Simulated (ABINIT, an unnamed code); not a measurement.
# Rb2SiF6 (Fm-3m): G0W0 on several meshes in ABINIT

Aim: the GW shift of Rb2SiF6 (Fm-3m) against the k mesh.

Method: LDA and many-body steps on it, plane waves, in ABINIT 10.8.3.

### 1. The starting structure

Symmetry: Fm-3m, No. 225, cubic system. Conventional cell: a = 8.353 Å, b = 8.353 Å, c = 8.353 Å, α = 90.00°, β = 90.00°, γ = 90.00°. Nearest to Rb lie 12 F at 2.98 Å. Si has 6 F at 1.70 Å nearest. F has 1 Si at 1.70 Å and 4 Rb at 2.98 Å nearest. Farther neighbours and most contacts between anions are not listed.

As a file:

```cif
data_structure
_symmetry_space_group_name_H-M 'P 1'
_symmetry_Int_Tables_number 1
_cell_length_a 5.9067
_cell_length_b 5.9067
_cell_length_c 5.9067
_cell_angle_alpha 60.000
_cell_angle_beta 60.000
_cell_angle_gamma 60.000
_cell_volume 145.72
loop_
_atom_site_label
_atom_site_type_symbol
_atom_site_fract_x
_atom_site_fract_y
_atom_site_fract_z
_atom_site_occupancy
Rb1 Rb 0.75000 0.75000 0.75000 1
Rb2 Rb 0.25000 0.25000 0.25000 1
Si3 Si 0.00000 0.00000 0.00000 1
F4 F 0.79623 0.20377 0.79623 1
F5 F 0.20377 0.20377 0.79623 1
F6 F 0.79623 0.79623 0.20377 1
F7 F 0.20377 0.79623 0.20377 1
F8 F 0.20377 0.79623 0.79623 1
F9 F 0.79623 0.20377 0.20377 1
```

The cell and positions are those that the Materials Project relaxed with its own functionals (PBE, PBE+U or r2SCAN), kept fixed.

### 2. Empty states on the mesh, 2×2×2 mesh, 294 bands

This step: ABINIT 10.8.3; DFT, LDA, plane waves, norm-conserving pseudopotentials.

The sums over transitions need many empty states on a uniform mesh; this step solves for them.

The input, run.abi:

```
acell 3*1.0 Angstrom
rprim 
  -0.000000000000 4.176641685600 4.176641685600
  4.176641685600 -0.000000000000 4.176641685600
  4.176641685600 4.176641685600 -0.000000000000
ntypat 3
znucl 37 14 9
natom 9
typat 1 1 2 3 3 3 3 3 3
xred 
  0.750000000000 0.750000000000 0.750000000000
  0.250000000000 0.250000000000 0.250000000000
  0.000000000000 0.000000000000 0.000000000000
  0.796226170000 0.203773830000 0.796226170000
  0.203773830000 0.203773830000 0.796226170000
  0.796226170000 0.796226170000 0.203773830000
  0.203773830000 0.796226170000 0.203773830000
  0.203773830000 0.796226170000 0.796226170000
  0.796226170000 0.203773830000 0.203773830000
pp_dirpath "pseudos"
pseudos "Rb.upf, Si.upf, F.upf"
ecut 36
ngkpt 2 2 2
nshiftk 1
shiftk 0 0 0
kptopt 1
chksymbreak 0
iscf -2
irdden 1
istwfk *1
nband 294
nbdbuf 26
tolwfr 1e-09
nstep 60
prtvol 0
indata_prefix "in"
outdata_prefix "out"
tmpdata_prefix "tmp"
```

On the command line:

```
$ OMP_NUM_THREADS=1 mpirun -n 3 abinit run.abi > log
```

Numbers of over 12 decimals in the logs are rounded to 6 here.

The log of the run:

```text
.Version 10.8.3 of ABINIT. v10.8.2 released Aug 2026.

 Symmetries : space group Fm -3 m (#225); Bravais cF (face-center cubic)
[... echo of the input left out ...]
== DATASET  1 ==================================================================
-   mpi_nproc: 3, omp_nthreads: 1 (-1 if OMP is not activated)

--- !DatasetInfo
iteration_state: {dtset: 1, }
dimensions: {natom: 9, nkpt: 3, mband: 294, nsppol: 1, nspinor: 1, nspden: 1, mpw: 10190, }
cutoff_energies: {ecut:  36.0, pawecutdg:  -1.0, }
[...]
2.85269    2.85269    2.85269    2.88365    2.88365    2.88365    2.88937    2.89073
   2.89073    2.89074    2.89771    2.89771    2.89772    2.94472    2.96593    2.96634
   2.96761    2.97136    2.97196    2.98054    2.98557    2.98874
 prteigrs : prtvol=0 or 1, do not print more k-points.

== END DATASET(S) ==============================================================
================================================================================

 -outvars: echo values of variables after computation  --------
            nband         294
             nkpt           3
          spgroup         225
 [... the other variables as echoed above ...]

 Calculation completed.
```

The job ended after 5.1 min (3 MPI ranks of Intel Xeon Platinum 8259CL at 2.50GHz (Skylake/Cascade Lake), shared host; peak memory 0.47 GiB; 15 min of CPU time).

This step gave:

* gap: 7.149 eV
* k of the valence top: 0, 0, 0
* k of the conduction bottom: 0, 0, 0
* least direct gap: 7.149 eV
* k points computed: 3
* lowest point of the top converged band, above the valence top: 77.9976 eV

On this mesh the gap is 7.149 eV.

The density comes from a self-consistent run that is not shown.

### 3. Screening, 2×2×2 mesh, 128 bands, screening to 114.3 eV

The RPA dielectric matrix is built and inverted for each q.

This step: RPA screening on LDA, plane waves, norm-conserving pseudopotentials.

run.abi, as its differences from that of step 2:

```diff
@@ -27,10 +27,11 @@
 chksymbreak 0
-iscf -2
-irdden 1
 istwfk *1
-nband 294
-nbdbuf 26
-tolwfr 1e-09
-nstep 60
-prtvol 0
+occopt 1
+irdwfk 1
+optdriver 3
+nband 128
+ecuteps 4.2
+inclvkb 2
+awtr 1
+symchi 1
 indata_prefix "in"
```

On the command line:

```
$ OMP_NUM_THREADS=1 mpirun -n 4 abinit run.abi > log
```

The log of the run:

```text
.Version 10.8.3 of ABINIT. v10.8.2 released Aug 2026.

 Symmetries : space group Fm -3 m (#225); Bravais cF (face-center cubic)
[... echo of the input left out ...]
== DATASET  1 ==================================================================
-   mpi_nproc: 4, omp_nthreads: 1 (-1 if OMP is not activated)

--- !DatasetInfo
iteration_state: {dtset: 1, }
dimensions: {natom: 9, nkpt: 3, mband: 128, nsppol: 1, nspinor: 1, nspden: 1, mpw: 10190, }
cutoff_energies: {ecut:  36.0, pawecutdg:  -1.0, }
electrons: {nelect:   6.40000000E+01, charge:   0.00000000E+00, occopt:   1.00000000E+00, tsmear:   1.00000000E-02, }

 SCREENING: Calculation of the susceptibility and dielectric matrices

 Based on a program developped by R.W. Godby, V. Olevano, G. Onida, and L. Reining.
 Incorporated in ABINIT by V. Olevano, G.-M. Rignanese, and M. Torrent.
.Using double precision arithmetic ; gwpc =  8

[... cell and pseudopotentials left out ...]
--------------------------------------------------------------------------------

 ==== K-mesh for the wavefunctions ====
 Number of points in the irreducible wedge :     3
[... list of points left out ...]
 Together with 48 symmetry operations and time-reversal symmetry
 yields     8 points in the full Brillouin Zone.

 ==== Q-mesh for the screening function ====
 Number of points in the irreducible wedge :     3
[... list of points left out ...]
 Together with 48 symmetry operations and time-reversal symmetry
 yields     8 points in the full Brillouin Zone.

 setmesh: FFT mesh size selected  =    45x   45x   45
          total number of points  =        91125

 vcoul_init : cutoff-mode = AUXILIARY_FUNCTION
 q-points for optical limit:   1
     1)      0.000010    0.000020    0.000030

- screening: taking advantage of time-reversal symmetry
- Maximum band index for partially occupied states nbvw = 32
- Remaining bands to be divided among processors   nbcw = 96
- Number of bands treated by each node ~24

 Number of electrons calculated from density =   64.0000; Expected =   64.0000
 average of density, n =  0.065084
 r_s =    1.5422
 omega_plasma =   24.6089 [eV]

 calculating chi0 at frequencies [eV] :
  1    0.000000E+00    0.000000E+00
  2    0.000000E+00    2.460886E+01

--------------------------------------------------------------------------------
  q-point number  1        q = ( 0.000000, 0.000000, 0.000000) [r.l.u.]
--------------------------------------------------------------------------------
[... chi0 elements left out ...]
 For q-point:  0.000010 0.000020 0.000030
  dielectric constant =   1.9140
  dielectric constant without local fields =   2.1128

  Average fulfillment of the sum rule on Im[epsilon] for q-point    1 :     42.46  [%]
[... wings left out ...]
  q-point number  2        q = ( 0.500000, 0.000000, 0.000000) [r.l.u.]
--------------------------------------------------------------------------------
[... chi0 elements left out ...]
  Average fulfillment of the sum rule on Im[epsilon] for q-point    2 :     48.28  [%]

 [... 1 further q-points ...]
```

Run time: 53 s. Hardware: 4 MPI ranks; peak memory 1.9 GiB.

Numbers from this step:

* ε∞ with local fields, on this mesh, along the program's q direction: 1.914
* the same without local fields: 2.113
* plasma frequency: 24.61 eV
* plane waves in the screening matrix: 411

Local fields lower ε∞ by 9 %. On a Γ-centred mesh this coarse the value itself is usually too large, while a short band sum pulls it down.

### 4. 2×2×2

The self-energy is evaluated for the states that the input lists, and the levels follow from it, in one-shot runs by the linearised quasiparticle equation.

This step: G0W0 on LDA, plane waves, norm-conserving pseudopotentials.

run.abi, as its differences from that of step 3:

```diff
@@ -30,8 +30,15 @@
 irdwfk 1
-optdriver 3
+optdriver 4
 nband 128
+gwcalctyp 0
+ecutsigx 36
+symsigma 1
+nkptgw 1
+kptgw 
+  0.0000000000 0.0000000000 0.0000000000
+bdgw 
+  30 35
 ecuteps 4.2
-inclvkb 2
-awtr 1
-symchi 1
+irdscr 1
+ppmodel 1
 indata_prefix "in"
```

The log of the run:

```text
.Version 10.8.3 of ABINIT. v10.8.2 released Aug 2026.

 Symmetries : space group Fm -3 m (#225); Bravais cF (face-center cubic)
[... echo of the input left out ...]
== DATASET  1 ==================================================================
-   mpi_nproc: 4, omp_nthreads: 1 (-1 if OMP is not activated)

--- !DatasetInfo
iteration_state: {dtset: 1, }
dimensions: {natom: 9, nkpt: 3, mband: 128, nsppol: 1, nspinor: 1, nspden: 1, mpw: 10190, }
cutoff_energies: {ecut:  36.0, pawecutdg:  -1.0, }
electrons: {nelect:   6.40000000E+01, charge:   0.00000000E+00, occopt:   1.00000000E+00, tsmear:   1.00000000E-02, }

 SIGMA: Calculation of the GW corrections

 Based on a program developped by R.W. Godby, V. Olevano, G. Onida, and L. Reining.
 Incorporated in ABINIT by V. Olevano, G.-M. Rignanese, and M. Torrent.
.Using double precision arithmetic ; gwpc =  8

[... cell and pseudopotentials left out ...]
--------------------------------------------------------------------------------

 ==== K-mesh for the wavefunctions ====
 Number of points in the irreducible wedge :     3
[... list of points left out ...]
 Together with 48 symmetry operations and time-reversal symmetry
 yields     8 points in the full Brillouin Zone.

 ==== Q-mesh for screening function ====
 Number of points in the irreducible wedge :     3
[... list of points left out ...]
 Together with 48 symmetry operations and time-reversal symmetry
 yields     8 points in the full Brillouin Zone.

 vcoul_init : cutoff-mode = AUXILIARY_FUNCTION
 q-points for optical limit:   1
     1)      0.000010    0.000020    0.000030
 setmesh: FFT mesh size selected  =    64x   64x   64
          total number of points  =       262144

 Number of electrons calculated from density =   64.0000; Expected =   64.0000
 average of density, n =  0.065084
 r_s =    1.5422
 omega_plasma =   24.6089 [eV]

 === KS Band Gaps ===
  >>>> For spin  1
   Minimum direct gap =   7.1488 [eV], located at k-point      :   0.0000  0.0000  0.0000
   Fundamental gap    =   7.1488 [eV], Top of valence bands at :   0.0000  0.0000  0.0000
                                       Bottom of conduction at :   0.0000  0.0000  0.0000
 SIGMA fundamental parameters:
 PLASMON POLE MODEL  1
 number of plane-waves for SigmaX                10081
 number of plane-waves for SigmaC and W            411
 number of plane-waves for wavefunctions         10081
 number of bands                                   128
 number of independent spin polarizations            1
 number of spinorial components                      1
 number of k-points in IBZ                           3
 number of q-points in IBZ                           3
 number of symmetry operations                      48
 number of k-points in BZ                            8
 number of q-points in BZ                            8
 number of frequencies for dSigma/dE                 9
 frequency step for dSigma/dE [eV]                0.25
 number of omega for Sigma on real axis              0
 max omega for Sigma on real axis  [eV]           0.00
 zcut for avoiding poles [eV]                     0.10

 EPSILON^-1 parameters (SCR file):
 dimension of the eps^-1 matrix on file            411
 dimension of the eps^-1 matrix used               411
 number of plane-waves for wavefunctions         10081
 number of bands                                   128
 number of q-points in IBZ                           3
 number of frequencies                               2
 number of real frequencies                          1
 number of imag frequencies                          1

 matrix elements of self-energy operator (all in [eV])

 Perturbative Calculation

--- !SelfEnergy_ee
iteration_state: {dtset: 1, }
kpoint     : [   0.000,    0.000,    0.000, ]
spin       : 1
KS_gap     :    7.149
QP_gap     :   11.411
Delta_QP_KS:    4.262
data: !SigmaeeData |
     Band     E0 <VxcDFT>   SigX SigC(E0)      Z dSigC/dE  Sig(E)    E-E0       E
       30  -2.253 -22.863 -30.402   4.997   0.829  -0.207 -24.969  -2.106  -4.359
       31  -2.253 -22.863 -30.402   4.997   0.829  -0.207 -24.969  -2.106  -4.359
       32  -2.253 -22.863 -30.402   4.997   0.829  -0.207 -24.969  -2.106  -4.359
       33   4.896  -9.567  -4.782  -2.405   0.906  -0.104  -7.410   2.156   7.052
       34   7.486  -9.033  -3.872  -2.337   0.908  -0.101  -6.469   2.564  10.050
       35   7.486  -9.033  -3.872  -2.337   0.908  -0.101  -6.469   2.564  10.050

== END DATASET(S) ==============================================================
================================================================================

 -outvars: echo values of variables after computation  --------
           etotal      0.0000000000E+00
            nband         128
             nkpt           3
          spgroup         225
 [... the other variables as echoed above ...]

 Calculation completed.
```

The job ended after 13 s (4 MPI ranks; peak memory 1.5 GiB).

Numbers from this step:

```yaml
g0w0_gap_on_the_points_computed: 11.41 eV
starting_gap_on_the_mesh: 7.149 eV
k_of_the_valence_top: 0, 0, 0
k_of_the_conduction_bottom: 0, 0, 0
z_at_the_valence_top: 0.829
z_at_the_conduction_bottom: 0.906
least_direct_g0w0_gap_on_the_computed_points: 11.41 eV
```

The gap on the mesh goes from 7.15 eV to 11.41 eV, a correction of +4.26 eV.

### 5. Empty states on the mesh, 4×4×4 mesh, 140 bands

This step: DFT, LDA, plane waves, norm-conserving pseudopotentials.

run.abi, as its differences from that of step 4:

```diff
@@ -22,3 +22,3 @@
 ecut 36
-ngkpt 2 2 2
+ngkpt 4 4 4
 nshiftk 1
@@ -27,18 +27,10 @@
 chksymbreak 0
+iscf -2
+irdden 1
 istwfk *1
-occopt 1
-irdwfk 1
-optdriver 4
-nband 128
-gwcalctyp 0
-ecutsigx 36
-symsigma 1
-nkptgw 1
-kptgw 
-  0.0000000000 0.0000000000 0.0000000000
-bdgw 
-  30 35
-ecuteps 4.2
-irdscr 1
-ppmodel 1
+nband 140
+nbdbuf 12
+tolwfr 1e-09
+nstep 60
+prtvol 0
 indata_prefix "in"
```

The log of the run:

```text
.Version 10.8.3 of ABINIT. v10.8.2 released Aug 2026.

 Symmetries : space group Fm -3 m (#225); Bravais cF (face-center cubic)
[... echo of the input left out ...]
== DATASET  1 ==================================================================
-   mpi_nproc: 4, omp_nthreads: 1 (-1 if OMP is not activated)

--- !DatasetInfo
iteration_state: {dtset: 1, }
dimensions: {natom: 9, nkpt: 8, mband: 140, nsppol: 1, nspinor: 1, nspden: 1, mpw: 10197, }
cutoff_energies: {ecut:  36.0, pawecutdg:  -1.0, }
[...]
1.44828    1.44828    1.50296    1.50296    1.50296    1.54598    1.54598    1.54598
   1.55373    1.55373    1.55373    1.56181    1.56181    1.56181    1.57038    1.57038
   1.57779    1.58565    1.58565    1.65468
 prteigrs : prtvol=0 or 1, do not print more k-points.

== END DATASET(S) ==============================================================
================================================================================

 -outvars: echo values of variables after computation  --------
            nband         140
             nkpt           8
          spgroup         225
 [... the other variables as echoed above ...]

 Calculation completed.
```

It took 3.2 min on 4 MPI ranks; peak memory 0.63 GiB; 13 min of CPU time.

This step gave:

```
gap                                                           : 7.149 eV
k of the valence top                                          : 0, 0, 0
k of the conduction bottom                                    : 0, 0, 0
least direct gap                                              : 7.149 eV
k points computed                                             : 8
lowest point of the top converged band, above the valence top : 43.57 eV
```

On this mesh the gap is 7.149 eV.

### 6. Screening, 4×4×4 mesh, 128 bands, screening to 114.3 eV

This step: RPA screening on LDA, plane waves, norm-conserving pseudopotentials.

run.abi, as its differences from that of step 5:

```diff
@@ -27,10 +27,11 @@
 chksymbreak 0
-iscf -2
-irdden 1
 istwfk *1
-nband 140
-nbdbuf 12
-tolwfr 1e-09
-nstep 60
-prtvol 0
+occopt 1
+irdwfk 1
+optdriver 3
+nband 128
+ecuteps 4.2
+inclvkb 2
+awtr 1
+symchi 1
 indata_prefix "in"
```

The log of the run:

```text
.Version 10.8.3 of ABINIT. v10.8.2 released Aug 2026.

 Symmetries : space group Fm -3 m (#225); Bravais cF (face-center cubic)
[... echo of the input left out ...]
== DATASET  1 ==================================================================
-   mpi_nproc: 4, omp_nthreads: 1 (-1 if OMP is not activated)

--- !DatasetInfo
iteration_state: {dtset: 1, }
dimensions: {natom: 9, nkpt: 8, mband: 128, nsppol: 1, nspinor: 1, nspden: 1, mpw: 10197, }
cutoff_energies: {ecut:  36.0, pawecutdg:  -1.0, }
electrons: {nelect:   6.40000000E+01, charge:   0.00000000E+00, occopt:   1.00000000E+00, tsmear:   1.00000000E-02, }

 SCREENING: Calculation of the susceptibility and dielectric matrices

 Based on a program developped by R.W. Godby, V. Olevano, G. Onida, and L. Reining.
 Incorporated in ABINIT by V. Olevano, G.-M. Rignanese, and M. Torrent.
.Using double precision arithmetic ; gwpc =  8

[... cell and pseudopotentials left out ...]
--------------------------------------------------------------------------------

 ==== K-mesh for the wavefunctions ====
 Number of points in the irreducible wedge :     8
[... list of points left out ...]
 Together with 48 symmetry operations and time-reversal symmetry
 yields    64 points in the full Brillouin Zone.

 ==== Q-mesh for the screening function ====
 Number of points in the irreducible wedge :     8
[... list of points left out ...]
 Together with 48 symmetry operations and time-reversal symmetry
 yields    64 points in the full Brillouin Zone.

 setmesh: FFT mesh size selected  =    45x   45x   45
          total number of points  =        91125

 vcoul_init : cutoff-mode = AUXILIARY_FUNCTION
 q-points for optical limit:   1
     1)      0.000010    0.000020    0.000030

- screening: taking advantage of time-reversal symmetry
- Maximum band index for partially occupied states nbvw = 32
- Remaining bands to be divided among processors   nbcw = 96
- Number of bands treated by each node ~24

 Number of electrons calculated from density =   64.0000; Expected =   64.0000
 average of density, n =  0.065084
 r_s =    1.5422
 omega_plasma =   24.6089 [eV]

 calculating chi0 at frequencies [eV] :
  1    0.000000E+00    0.000000E+00
  2    0.000000E+00    2.460886E+01

--------------------------------------------------------------------------------
  q-point number  1        q = ( 0.000000, 0.000000, 0.000000) [r.l.u.]
--------------------------------------------------------------------------------
[... chi0 elements left out ...]
 For q-point:  0.000010 0.000020 0.000030
  dielectric constant =   1.9067
  dielectric constant without local fields =   2.1057

  Average fulfillment of the sum rule on Im[epsilon] for q-point    1 :     42.54  [%]
[... wings left out ...]
  q-point number  2        q = ( 0.250000, 0.000000, 0.000000) [r.l.u.]
--------------------------------------------------------------------------------
[... chi0 elements left out ...]
  Average fulfillment of the sum rule on Im[epsilon] for q-point    2 :     53.17  [%]

 [... 6 further q-points ...]
```

It took 7.5 min on 4 MPI ranks; peak memory 3.7 GiB.

This step gave:

| Property | Result |
| --- | --- |
| ε∞ with local fields, on this mesh, along the program's q direction | 1.907 |
| the same without local fields | 2.106 |
| plasma frequency | 24.61 eV |
| plane waves in the screening matrix | 411 |

(Continued in part 2 of 2.)

[Paths, hosts, dates, memory and timing lines, banners, echoed tables and standing remarks are left out of the program output.]

[Logs are printed without paths, hosts, clocks, repeated set-up lines and the standing remarks that a program may print on its own settings, such as how far it seeks lower states.]

[Runs of the session that timed out or met a known fault of the program may be left out.]

[Hosts, paths, dates, database ids (printed as entryN), source tags and the programs' standing remarks are cut or masked in the printed files.]

[G0W0 gaps are taken among the corrected bands and points alone; a level outside them can change the order at an edge.]

[Where the unnamed code stands beside ABINIT at settings called matched, ABINIT's density can come from a denser mesh and the files from another edition; pairs whose starting gaps differed by over 0.03 eV were left out, so agreement reads better than it is.]
